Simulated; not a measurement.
# Charge state −1 of Cl_C in SiC (P6_3mc)

Aim: the structure, spin and electronic states of Cl_C in SiC (P6_3mc) with charge −1. The model is a cell of 108 host atoms with 1 C taken out and 1 Cl put in.

Calculated with an electronic-structure code; plane-wave PAW DFT, r2SCAN; relaxation and single points of a defect supercell at fixed charge in a uniform background.

## 1. The structure

The cell holds 108 atoms: 54 Si, 53 C and 1 Cl. Cell: a = 9.236 Å, b = 9.236 Å, c = 15.108 Å, α = 90.0°, β = 90.0°, γ = 120.0°. It derives from SiC (space group P6_3mc). Nearest the centre at fractional (0.556, 0.444, 0.542): Cl59 at 0.00 Å, Si89 at 1.89 Å, Si53 at 1.89 Å, Si101 at 1.89 Å, Si51 at 1.89 Å, C23 at 3.08 Å, C47 at 3.08 Å, C11 at 3.08 Å. The cell carries charge −1.

Known beforehand: the electronic dielectric constant, (7.09, 7.09, 7.35), and the static one, (10.43, 10.43, 10.95), computed on the host (DFPT, PBEsol, on the r2SCAN cell), and a cell off the functional's own equilibrium shifts the ionic part.

The cell's shortest repeat is 9.2 Å.

## 2. Geometry, r2SCAN

Random displacements of about 0.05 Å break the site symmetry at the start, so that the relaxation can reach a distorted minimum if there is one. Forces are taken at one point at (¼, ¼, ¼). The cell holds 1 electron more than the neutral one, with a uniform background that keeps it neutral on the whole.

File qm1.relax/input.yaml:

```yaml
crystal:
  lattice:
    - [3.07866498, 0.0, 0.0]
    - [-1.53933249, 2.66620208, 0.0]
    - [0.0, 0.0, 15.1078644]
  atoms:
    - { symbol: Si, position: [0.33333333, 0.66666667, 0.8329854] }
    - { symbol: Si, position: [0.66666667, 0.33333333, 0.3329854] }
    - { symbol: Si, position: [0.66666667, 0.33333333, 0.66650102] }
    - { symbol: Si, position: [0.33333333, 0.66666667, 0.16650102] }
    - { symbol: Si, position: [0.0, 0.0, 0.49972248] }
    - { symbol: Si, position: [0.0, 0.0, 0.99972248] }
    - { symbol: C, position: [0.0, 0.0, 0.87436694] }
    - { symbol: C, position: [0.0, 0.0, 0.37436694] }
    - { symbol: C, position: [0.33333333, 0.66666667, 0.70799668] }
    - { symbol: C, position: [0.66666667, 0.33333333, 0.20799668] }
    - { symbol: C, position: [0.66666667, 0.33333333, 0.54152848] }
    - { symbol: C, position: [0.33333333, 0.66666667, 0.04152848] }
  supercell: [3, 3, 1]
  defects: [{ substitution: { at: 58, symbol: Cl } }]
total_charge: -1
basis:
  ecutwfc: 500
  xc_grid: 2
hamiltonian:
  xc: r2scan
  pseudopotentials: { kind: paw, paw: { folder: soft_1 } }
kpoints:
  mp_grid: { grid: [1, 1, 1], shift: [0.25, 0.25, 0.25] }
scf:
  occupations: { method: fixed }
  max_iter: 60
output:
  forces: true
  charged_corrections:
    epsilon: [7.09, 7.09, 7.35]
    static_epsilon: [10.43, 10.43, 10.95]
relax:
  f_tol: 0.02
  max_steps: 80
  random_displacement: { amplitude: 0.05, seed: 1512 }
checkpoint:
  write: "../qm1.relax.run"
  compress: false
  write_wavefunctions: true
  write_every: 100000
```

Started as:

```sh
> dft run input.yaml --threads 4 --pin off --max-ram 15073MiB --backend cpu --events-out ev --progress --plain --runs-dir out
```

Numbers of over 12 decimals in the logs are rounded to 6 here.

What it wrote:

```text
[... repeated set-up lines and file paths are left out, and long positions are rounded to six places ...]
Engine: dft, x86_64-unknown-linux-gnu
Pseudopotentials: kind: paw
Pseudopotential: Si, paw, valence charge 4, recommended cutoff 500 eV (meta_gga), soft_1/Si.paw
Pseudopotential: C, paw, valence charge 4, recommended cutoff 500 eV (meta_gga), soft_1/C.paw
Pseudopotential: Cl, paw, valence charge 7, recommended cutoff 500 eV (meta_gga), soft_1/Cl.paw
Functional definition: r2SCAN
  parameter k0 = 0.174
  parameter k1 = 0.065
  parameter a1 = 4.9479
  exchange = r2scan_x(k0 = k0, k1 = k1, a1 = a1)
  correlation = r2scan_c
Crystal: 108 atoms, lattice volume = 1116.095 Å³
Basis set: ecut = 500 eV, 28399 PW (Γ), exchange–correlation on 144×144×240 points (8 copies of the dense FFT grid, shifted against one another)
Bands: 326, of which v1, the nominal top of the filled ones, is band 218 counted from 1 (217 counted from 0)
Symmetry: 1 space group operations
k-points: 1
Non-local potential: Si, projectors of the file, l = 0: 2, l = 1: 2, l = 2: 1
Non-local potential: C, projectors of the file, l = 0: 2, l = 1: 2, l = 2: 1
Non-local potential: Cl, projectors of the file, l = 0: 2, l = 1: 2, l = 2: 1
PAW form: soft (Blöchl's): semilocal exchange-correlation on the pseudo side does not see the compensation charge
PAW frozen core: Si, regenerated for the run's functional (the file was generated under x = pbe(κ = 0.804, μ = 0.219515), c = pbe(β = 0.066725))
PAW frozen core: C, regenerated for the run's functional (the file was generated under x = pbe(κ = 0.804, μ = 0.219515), c = pbe(β = 0.066725))
PAW frozen core: Cl, regenerated for the run's functional (the file was generated under x = pbe(κ = 0.804, μ = 0.219515), c = pbe(β = 0.066725))
PAW one-centre angular grid: Si, 302 points (default); XC on 160 Gauss nodes
PAW one-centre angular grid: C, 302 points (default); XC on 219 of its mesh's 2255 points in the sphere
PAW one-centre angular grid: Cl, 302 points (default); XC on 160 Gauss nodes
Initial density: superposition of atomic densities (chi_scale 0.1, normalization cell, long waves kept (reshape's long-wave potential 0.46 eV rms))
Initial wavefunctions: pseudopotential atomic-orbital guess
Functional: x = r2scan, c = r2scan; τ floored in thin density (d = 2e-4 eV/Å³)
SCF iter   1: F=—  HF=-49007.613709 eV  |F-HF|=—  |Δ(HF+E_count)|=         —  Δρ=1.33e-1  dr2=3.11e2  dr2_τ=2.75e1  ethr=3.10e-3  ⟨swp⟩=5.0  Hψ=1113  notcnv=0  defer=105
preconditioner: auto → Resta (q_TF=auto, 2.333 Å⁻¹)  ε∞=3.9  [insulator: Δε(μ)=0.546 eV  Ē_g=13.693 eV  n_scr=244 (ndim 8)  ℏωp=23.2 eV  f_vac=0.000  ε∞_Penn≈3.9]
SCF iter   2: F=—  HF=-48939.298060 eV  |F-HF|=—  |Δ(HF+E_count)|=    6.83e1  Δρ=4.91e-2  dr2=3.64e1  dr2_τ=3.26e0  ethr=3.10e-3  ⟨swp⟩=8.0  Hψ=1099  notcnv=0  defer=106
SCF iter   3: F=—  HF=-48938.076341 eV  |F-HF|=—  |Δ(HF+E_count)|=    1.22e0  Δρ=2.46e-2  dr2=5.29e0  dr2_τ=1.72e-1  ethr=3.10e-3  ⟨swp⟩=7.0  Hψ=1038  notcnv=0  defer=105
SCF iter   4: F=—  HF=-48939.091675 eV  |F-HF|=—  |Δ(HF+E_count)|=    1.02e0  Δρ=8.81e-3  dr2=1.49e0  dr2_τ=4.38e-2  ethr=1.21e-3  ⟨swp⟩=4.0  Hψ=347  notcnv=0  defer=106
SCF iter   5: F=—  HF=-48939.164516 eV  |F-HF|=—  |Δ(HF+E_count)|=   7.28e-2  Δρ=3.35e-3  dr2=8.40e-1  dr2_τ=1.91e-2  ethr=3.41e-4  ⟨swp⟩=5.0  Hψ=452  notcnv=0  defer=106
SCF iter   6: F=—  HF=-48939.098996 eV  |F-HF|=—  |Δ(HF+E_count)|=   6.55e-2  Δρ=8.52e-4  dr2=1.11e-2  dr2_τ=3.43e-4  ethr=1.93e-4  ⟨swp⟩=4.0  Hψ=343  notcnv=0  defer=106
SCF iter   7: F=—  HF=-48939.101184 eV  |F-HF|=—  |Δ(HF+E_count)|=   2.19e-3  Δρ=3.06e-4  dr2=2.19e-3  dr2_τ=1.12e-4  ethr=2.54e-6  ⟨swp⟩=4.0  Hψ=450  notcnv=0  defer=106
SCF iter   8: F=—  HF=-48939.100811 eV  |F-HF|=—  |Δ(HF+E_count)|=   3.73e-4  Δρ=7.52e-5  dr2=1.36e-4  dr2_τ=4.21e-6  ethr=5.02e-7  ⟨swp⟩=3.0  Hψ=499  notcnv=0  defer=106
SCF iter   9: F=—  HF=-48939.100824 eV  |F-HF|=—  |Δ(HF+E_count)|=   1.34e-5  Δρ=3.03e-5  dr2=4.60e-5  dr2_τ=6.42e-7  ethr=3.12e-8  ⟨swp⟩=3.0  Hψ=445  notcnv=0  defer=106
SCF iter  10: F=-48939.100822 eV  HF=-48939.100823 eV  |F-HF|=8.12e-7  |Δ(HF+E_count)|=   1.84e-6  Δρ=8.37e-6  dr2=1.53e-6  dr2_τ=7.37e-8  ethr=2.29e-9  ⟨swp⟩=4.0  Hψ=1114  notcnv=0
SCF 1 converged in 10 iterations: F = -48939.100822 eV  dr2 = 1.53e-6
  greatest PAW one-centre occupation: 0.923 electrons in one spin orbital (limit 2), on the Cl atom at site 58 (counted from 0), in its partial waves of l = 0
relax step   1: F+E_penalty+E_count = -48939.10082174 eV  Δ(F+E_penalty+E_count) = +0.000e0 eV  max|allowed force component| = 8.234e0 eV/Å  Δτ_max = 0.0000 Å  (10 SCF iters, dr2 threshold 1.00e-5 eV, accepted)
[... the SCF cycles and remarks between the steps are left out from here to the last step ...]
relax step   2: F+E_penalty+E_count = -48945.36025742 eV  Δ(F+E_penalty+E_count) = -6.259e0 eV  max|allowed force component| = 4.959e0 eV/Å  Δτ_max = 0.1907 Å  (8 SCF iters, dr2 threshold 1.00e-4 eV, accepted)
relax step   3: F+E_penalty+E_count = -48948.33812473 eV  Δ(F+E_penalty+E_count) = -2.978e0 eV  max|allowed force component| = 1.801e0 eV/Å  Δτ_max = 0.1990 Å  (7 SCF iters, dr2 threshold 1.00e-4 eV, accepted)
relax step   4: F+E_penalty+E_count = -48948.79249684 eV  Δ(F+E_penalty+E_count) = -4.544e-1 eV  max|allowed force component| = 7.068e-1 eV/Å  Δτ_max = 0.1220 Å  (6 SCF iters, dr2 threshold 1.00e-4 eV, accepted)
relax step   5: F+E_penalty+E_count = -48948.97029502 eV  Δ(F+E_penalty+E_count) = -1.778e-1 eV  max|allowed force component| = 4.988e-1 eV/Å  Δτ_max = 0.1038 Å  (6 SCF iters, dr2 threshold 6.58e-5 eV, accepted)
relax step   6: F+E_penalty+E_count = -48949.06359379 eV  Δ(F+E_penalty+E_count) = -9.330e-2 eV  max|allowed force component| = 4.390e-1 eV/Å  Δτ_max = 0.1029 Å  (6 SCF iters, dr2 threshold 3.83e-5 eV, accepted)
relax step   7: F+E_penalty+E_count = -48949.05570035 eV  Δ(F+E_penalty+E_count) = +7.893e-3 eV  max|allowed force component| = 1.494e0 eV/Å  Δτ_max = 0.1945 Å  (6 SCF iters, dr2 threshold 9.60e-5 eV, rejected (line search))
relax step   8: F+E_penalty+E_count = -48949.19243785 eV  Δ(F+E_penalty+E_count) = -1.288e-1 eV  max|allowed force component| = 2.894e-1 eV/Å  Δτ_max = 0.0972 Å  (8 SCF iters, accepted)
relax step   9: F+E_penalty+E_count = -48949.22013409 eV  Δ(F+E_penalty+E_count) = -2.770e-2 eV  max|allowed force component| = 4.222e-1 eV/Å  Δτ_max = 0.0437 Å  (5 SCF iters, dr2 threshold 3.64e-5 eV, accepted)
relax step  10: F+E_penalty+E_count = -48949.07153764 eV  Δ(F+E_penalty+E_count) = +1.486e-1 eV  max|allowed force component| = 9.753e-1 eV/Å  Δτ_max = 0.1315 Å  (6 SCF iters, dr2 threshold 7.75e-5 eV, rejected (line search))
relax step  11: F+E_penalty+E_count = -48949.24051775 eV  Δ(F+E_penalty+E_count) = -2.038e-2 eV  max|allowed force component| = 2.014e-1 eV/Å  Δτ_max = 0.0392 Å  (8 SCF iters, accepted)
relax step  12: F+E_penalty+E_count = -48949.23711577 eV  Δ(F+E_penalty+E_count) = +3.402e-3 eV  max|allowed force component| = 1.735e-1 eV/Å  Δτ_max = 0.0519 Å  (5 SCF iters, dr2 threshold 9.23e-6 eV, rejected (line search))
relax step  13: F+E_penalty+E_count = -48949.24899288 eV  Δ(F+E_penalty+E_count) = -8.475e-3 eV  max|allowed force component| = 7.250e-2 eV/Å  Δτ_max = 0.0256 Å  (7 SCF iters, accepted)
relax step  14: F+E_penalty+E_count = -48949.24976633 eV  Δ(F+E_penalty+E_count) = -7.735e-4 eV  max|allowed force component| = 2.624e-2 eV/Å  Δτ_max = 0.0172 Å  (5 SCF iters, dr2 threshold 6.81e-7 eV, accepted)
SCF iter   1: F=—  HF=-48949.250394 eV  |F-HF|=—  |Δ(HF+E_count)|=         —  Δρ=1.31e-4  dr2=4.95e-4  dr2_τ=8.21e-5  ethr=1.27e-6  ⟨swp⟩=5.0  Hψ=622  notcnv=0  defer=106
SCF iter   2: F=—  HF=-48949.250346 eV  |F-HF|=—  |Δ(HF+E_count)|=   4.76e-5  Δρ=5.82e-5  dr2=4.75e-5  dr2_τ=1.53e-6  ethr=1.14e-7  ⟨swp⟩=2.0  Hψ=336  notcnv=0  defer=104
SCF iter   3: F=—  HF=-48949.249880 eV  |F-HF|=—  |Δ(HF+E_count)|=   4.66e-4  Δρ=3.05e-5  dr2=1.02e-5  dr2_τ=1.39e-7  ethr=1.09e-8  ⟨swp⟩=2.0  Hψ=348  notcnv=0  defer=104
SCF iter   4: F=—  HF=-48949.249880 eV  |F-HF|=—  |Δ(HF+E_count)|=   6.93e-7  Δρ=5.54e-6  dr2=2.66e-7  dr2_τ=1.93e-8  ethr=2.34e-9  ⟨swp⟩=2.0  Hψ=435  notcnv=0  defer=104
SCF iter   5: F=-48949.249880 eV  HF=-48949.249880 eV  |F-HF|=6.21e-9  |Δ(HF+E_count)|=   7.79e-8  Δρ=1.58e-6  dr2=2.21e-8  dr2_τ=1.14e-9  ethr=2.29e-11  ⟨swp⟩=5.0  Hψ=1107  notcnv=0
SCF 15 converged in 5 iterations: F = -48949.249880 eV  dr2 = 2.21e-8
relax step  15: F+E_penalty+E_count = -48949.24987968 eV  Δ(F+E_penalty+E_count) = -1.133e-4 eV  max|allowed force component| = 4.681e-3 eV/Å  Δτ_max = 0.0045 Å  (5 SCF iters, accepted)
NSCF: frozen V_eff on 1 k-points
the band table was solved once a step of the walk had ended and its energy, with any forces and stress, was formed, with the checks that follow a solve (1749 applications of the Hamiltonian). They found nothing against the state; [...]
iter 1 solved again at ethr=5.05e-12 eV; its pass at ethr=3.10e-3 eV (dr2=2.20e-8 eV) is discarded
SCF iter   1: F=—  HF=-48949.249880 eV  |F-HF|=—  |Δ(HF+E_count)|=         —  Δρ=1.58e-6  dr2=2.21e-8  dr2_τ=1.14e-9  ethr=5.05e-12  ⟨swp⟩=1.0  Hψ=905  notcnv=0
SCF iter   2: F=-48949.249880 eV  HF=-48949.249880 eV  |F-HF|=4.03e-9  |Δ(HF+E_count)|=   6.41e-9  Δρ=9.70e-7  dr2=7.53e-9  dr2_τ=1.28e-10  ethr=5.05e-12  ⟨swp⟩=3.0  Hψ=674  notcnv=0
SCF 16 converged in 2 iterations: F = -48949.249880 eV  dr2 = 7.53e-9
NSCF: frozen V_eff on 1 k-points
the band table was solved once a step of the walk had ended and its energy, with any forces and stress, was formed, with the checks that follow a solve (1063 applications of the Hamiltonian). They found nothing against the state; [...]
SCF converged after 2 iterations
Free energy (F): -48949.249880 eV
Harris-Foulkes:  -48949.249880 eV  (|F-HF|=4.03e-9)
Internal energy: -48949.249880 eV  (E = F + TS)
E sigma→0 (E₀):  -48949.249880 eV
Fermi energy:    11.799547 eV
--- Per-component energies (eV) ---
  E_band       = 1400.928114
  E_kinetic    = 7321.080247
  E_local      = -5185.011864  (includes V_loc(G=0)·N_el)
  E_nonlocal   = 2395.626387
  E_hartree    = 1762.338798
  E_xc         = -5554.699072
  E_vxc        = -6454.881380  (∫ρ·V_xc dr)
  E_paw        = -34042.267381  (= ΣΔE_a)
  E_vpaw       = -501.605403  (= ΣTr[D̂ρ^β])
  E_aug_tail   = 0.000814  (compensation charges beyond the density's cutoff)
  E_vtau       = 301.041485  (kinetic-family band-sum trace: ∫τ·v_τ [+ j·A + Jᵃ·Aᵃ] dr)
  E_ewald      = -15640.740998
  E_core_change = -5.576810  (= ΣΔE_core)
  E_smearing   = -0.000000  (= −TS)
  E_closure    = 0.000000  (closes the sum)
  E_deformation_potential = -18.168546  (in the stress; not in F)
  Σ components = -48949.249880   (vs F -48949.249880, Δ=0.00e0)
--- Forces (eV/Å), atoms counted from 1 ---
  atom   1  Si    -0.00050096    -0.00080952     0.00007324
  atom   2  Si     0.00052510    -0.00032934    -0.00083222
  [... 8 atoms left out ...]
  atom  11  C     -0.00135589     0.00060854    -0.00006626
  [... 11 atoms left out ...]
  atom  23  C      0.00034694    -0.00186836    -0.00106382
  [... 23 atoms left out ...]
  atom  47  C     -0.00176898    -0.00064737    -0.00012648
  [... 3 atoms left out ...]
  atom  51  Si    -0.00205332     0.00061104     0.00166894
  [... 1 atom left out ...]
  atom  53  Si    -0.00109032     0.00069106     0.00056999
  [... 5 atoms left out ...]
  atom  59  Cl    -0.00190463     0.00050847    -0.00006244
  [... 11 atoms left out ...]
  atom  71  C      0.00154966     0.00025584    -0.00142658
  [... 17 atoms left out ...]
  atom  89  Si    -0.00256862     0.00068362    -0.00252252
  [... 11 atoms left out ...]
  atom 101  Si    -0.00265071    -0.00032983     0.00025576
  [... 5 atoms left out ...]
  atom 107  C     -0.00073131     0.00123202     0.00026573
  [... 1 atom left out ...]
  max |Σ_I F_I| component: 3.78e-2 eV/Å
--- Charged-cell corrections in eV (Makov–Payne, q = -1.000 e, ε = [10.430, 10.430, 10.950]) ---
  F (periodic)     = -48949.249880  (uncorrected; the corrections below are reported, never added to it)
  E_corr1          = +0.166523  (monopole, q²α_M/2ε̄L, of the cell on which ε is isotropic)
  F Makov-Payne    = -48949.083357  (F + E_corr1; no measured alignment; for a localised charge, not one spread in a band: unchecked)
  no potential alignment in this run, which stands beside a crystal: run the host's input off dft write-host-input, and read the two finished runs by dft place-levels (neither reads a slab, a wire or a sheet, whose cell leaves a vacuum)
--- Band table (eV) ---
  k-point 0: bands = ["-9.2167", "-6.4114", "-6.1251", "-5.9401", [... 318 left out ...] "18.1657", "18.1941", "18.2397", "18.2702"]
--- Relaxed structure (15 steps of the walk, 12 accepted, 0 SCFs on fresh bases) ---
  F+E_penalty+E_count = -48949.24987968 eV   max|allowed force component| = 4.681e-3 eV/Å
  atoms:
    - { symbol: Si, position: [0.112460, 0.222290, 0.833779] }
    - { symbol: Si, position: [0.220400, 0.109814, 0.331520] }
    [... 8 atoms left out ...]
    - { symbol: C, position: [0.221240, 0.109707, 0.541914] }
    [... 11 atoms left out ...]
    - { symbol: C, position: [0.215933, 0.443301, 0.540831] }
    [... 23 atoms left out ...]
    - { symbol: C, position: [0.547256, 0.105674, 0.544803] }
    [... 3 atoms left out ...]
    - { symbol: Si, position: [0.555053, 0.445205, 0.711432] }
    [... 1 atom left out ...]
    - { symbol: Si, position: [0.294997, 0.316705, 0.493326] }
    [... 5 atoms left out ...]
    - { symbol: Cl, position: [0.553737, 0.446142, 0.542107] }
    [... 11 atoms left out ...]
    - { symbol: C, position: [0.556742, 0.783751, 0.540905] }
    [... 17 atoms left out ...]
    - { symbol: Si, position: [0.709469, 0.291564, 0.485247] }
    [... 11 atoms left out ...]
    - { symbol: Si, position: [0.683468, 0.704757, 0.493453] }
    [... 5 atoms left out ...]
    - { symbol: C, position: [0.890637, 0.779037, 0.542017] }
    [... 1 atom left out ...]
```

The job ended after 2.9 min (4 threads of Intel Xeon 6975P-C (Granite Rapids), shared host; peak memory 3.1 GiB; 11 min of CPU time).

Relaxation path:

```
step  energy less that of the first step (eV)  largest force component (eV/Å)
   1                                   0.0000                          8.2338
   2                                  -6.2594                          4.9594
   3                                  -9.2373                          1.8006
   4                                  -9.6917                          0.7068
   5                                  -9.8695                          0.4988
   6                                  -9.9628                          0.4390
   7                                  -9.9549                          1.4944
   8                                 -10.0916                          0.2894
   9                                 -10.1193                          0.4222
  10                                  -9.9707                          0.9753
  11                                 -10.1397                          0.2014
  12                                 -10.1363                          0.1735
  13                                 -10.1482                          0.0725
  14                                 -10.1489                          0.0262
  15                                 -10.1491                          0.0047
```

Relaxation steps 7, 10, 12 were tried and not accepted.

The atoms that moved most (Å, from the sites as typed, ahead of the random displacement, the mean shift of all atoms taken out):

```
 atom      dx      dy      dz  length
 Si89   0.587  -0.336  -0.223   0.712
 Si51  -0.010   0.005   0.675   0.675
 Si53  -0.279  -0.135  -0.100   0.325
Si101  -0.022   0.303  -0.099   0.320
 Si17  -0.111  -0.065  -0.039   0.135
 Si77   0.001   0.119  -0.038   0.125
  C95   0.008   0.071   0.053   0.089
  C47  -0.053  -0.045   0.046   0.083
```

The largest force component ends at 0.0047 eV/Å, within the tolerance of 0.02 eV/Å. The energy fell by 10.15 eV, counted from the randomly displaced start.

Neighbours of Cl59 at the end:

```
 atom  distance (Å)
Si101         2.195
 Si53         2.197
 Si51         2.558
 Si89         2.627
  C11         3.089
 C107         3.093
  C57         3.099
  C71         3.104
  C23         3.107
  C95         3.114
  C47         3.115
 C104         3.122
  C56         3.122
  C45         3.129
  C93         3.135
 Si50         3.148
```

Among the bonds that opened: Si51–Cl59 1.89 to 2.56 Å; Si89–Cl59 1.89 to 2.63 Å.

Among the atoms that came to bonding distance: Si51–Si37 2.56 Å (from 3.08); Si51–Si49 2.52 Å (from 3.08); Si51–Si85 2.57 Å (from 3.08).

[end of part 1 of 2]

[Logs are printed without paths, hosts, clocks, repeated set-up lines and the standing remarks that a program may print on its own settings, such as how far it seeks lower states.]

[Hosts, paths, dates, database ids (printed as entryN), source tags and the programs' standing remarks are cut or masked in the printed files.]

[A defect's name tells the site on which it was built; relaxed atoms can leave that site.]

[For some hosts the program warned that the k-mesh of the response run may be too coarse for force constants and the static dielectric constant; such warnings are not shown here.]
